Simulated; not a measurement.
# InSe (R3m): pressure against volume, fitted and tested on a withheld row

The database entry behind the starting cell differs from later determinations by our own check (c about 1.5 % long), so it need not match the best structure at ambient conditions.

System: InSe (R3m), 2 Se and 2 In in the cell. From the study “InSe (R3m): zone-centre modes under pressure”.

Method: DFT LDA, scalar-relativistic, plane waves, PAW; PAW set soft_1. Settings shared by all rows: cutoff 420 eV, 12×12×12 k-mesh. The PAW files were made for PBE; the program adapts parts of them to the functional of the run, but their partial waves stay those of PBE, an approximation that was not tested in this session. Only the zone centre was solved, so an instability at another wavevector cannot show here.

Each row is one cell with its response, relaxed at fixed volume as far as symmetry leaves anything free; energies are extrapolated to zero smearing, and E0 is that at rest; shape and atoms are relaxed in each cell where symmetry leaves them free.

Results; the value marked ? is withheld:

```
volume (Å³/atom)  pressure (GPa)
          25.006           4.747
          25.562           3.480
          26.118           2.380
          26.674           1.438
          27.229           0.646
          27.507           0.304
          27.785               ?
          28.341          -0.503
          28.896          -0.862
          29.452          -1.082
```

**Question.** Choose a law, fit it, and give the withheld pressure (volume = 27.785 Å³/atom).

**Law.** The bulk modulus is B = −dP/d ln V, and it changes with volume, so the pressure is fitted as a parabola in u = ln(V/27.507). In symbols, P = c0 + c1 u + c2 u², with pressure in GPa.

**Fit.** Least squares on 9 rows gives c0 = 0.31, c1 = -31.476 and c2 = 159.325.

| volume (Å³/atom) | u | computed | fit | computed − fit |
| --- | --- | --- | --- | --- |
| 25.006 | -0.095325 | 4.747 | 4.7582 | -0.0112 |
| 25.562 | -0.073334 | 3.480 | 3.4751 | 0.0049 |
| 26.118 | -0.051816 | 2.380 | 2.3687 | 0.0113 |
| 26.674 | -0.030751 | 1.438 | 1.4286 | 0.0094 |
| 27.229 | -0.010158 | 0.646 | 0.6462 | -0.0002 |
| 27.507 | 0 | 0.304 | 0.3100 | -0.0060 |
| 28.341 | 0.029869 | -0.503 | -0.4880 | -0.0150 |
| 28.896 | 0.049263 | -0.862 | -0.8539 | -0.0081 |
| 29.452 | 0.068321 | -1.082 | -1.0968 | 0.0148 |

At V = 27.507, where u = 0, the slope gives B = −dP/d ln V = 31.5 GPa. The fit crosses zero pressure at u = 0.0104, V = 27.79 Å³/atom.

**Prediction.** At volume = 27.785 Å³/atom, u = 0.010056, so the law predicts 0.0096 GPa. The computed value is 0.001 GPa, 0.0086 below the prediction. The row lies between fitted rows, so this is an interpolation. The miss is about equal to the rms residual of the fit, 0.0101.

Wall times in the study that this comes from, which may hold more runs than are used here (LDA, InSe, 4 atoms, k-mesh 12×12×12, cutoff 420 eV), all on 4 threads of AMD EPYC 9R45 (Zen 5), shared host:

| run | runs | wall time |
| --- | --- | --- |
| cell relaxation | 11 | 17 to 40 s each |
| DFPT phonons | 10 | 4.4 to 5.2 min each |

[Logs are printed without paths, hosts, clocks, repeated set-up lines and the standing remarks that a program may print on its own settings, such as how far it seeks lower states.]

[Hosts, paths, dates, database ids (printed as entryN), source tags and the programs' standing remarks are cut or masked in the printed files.]
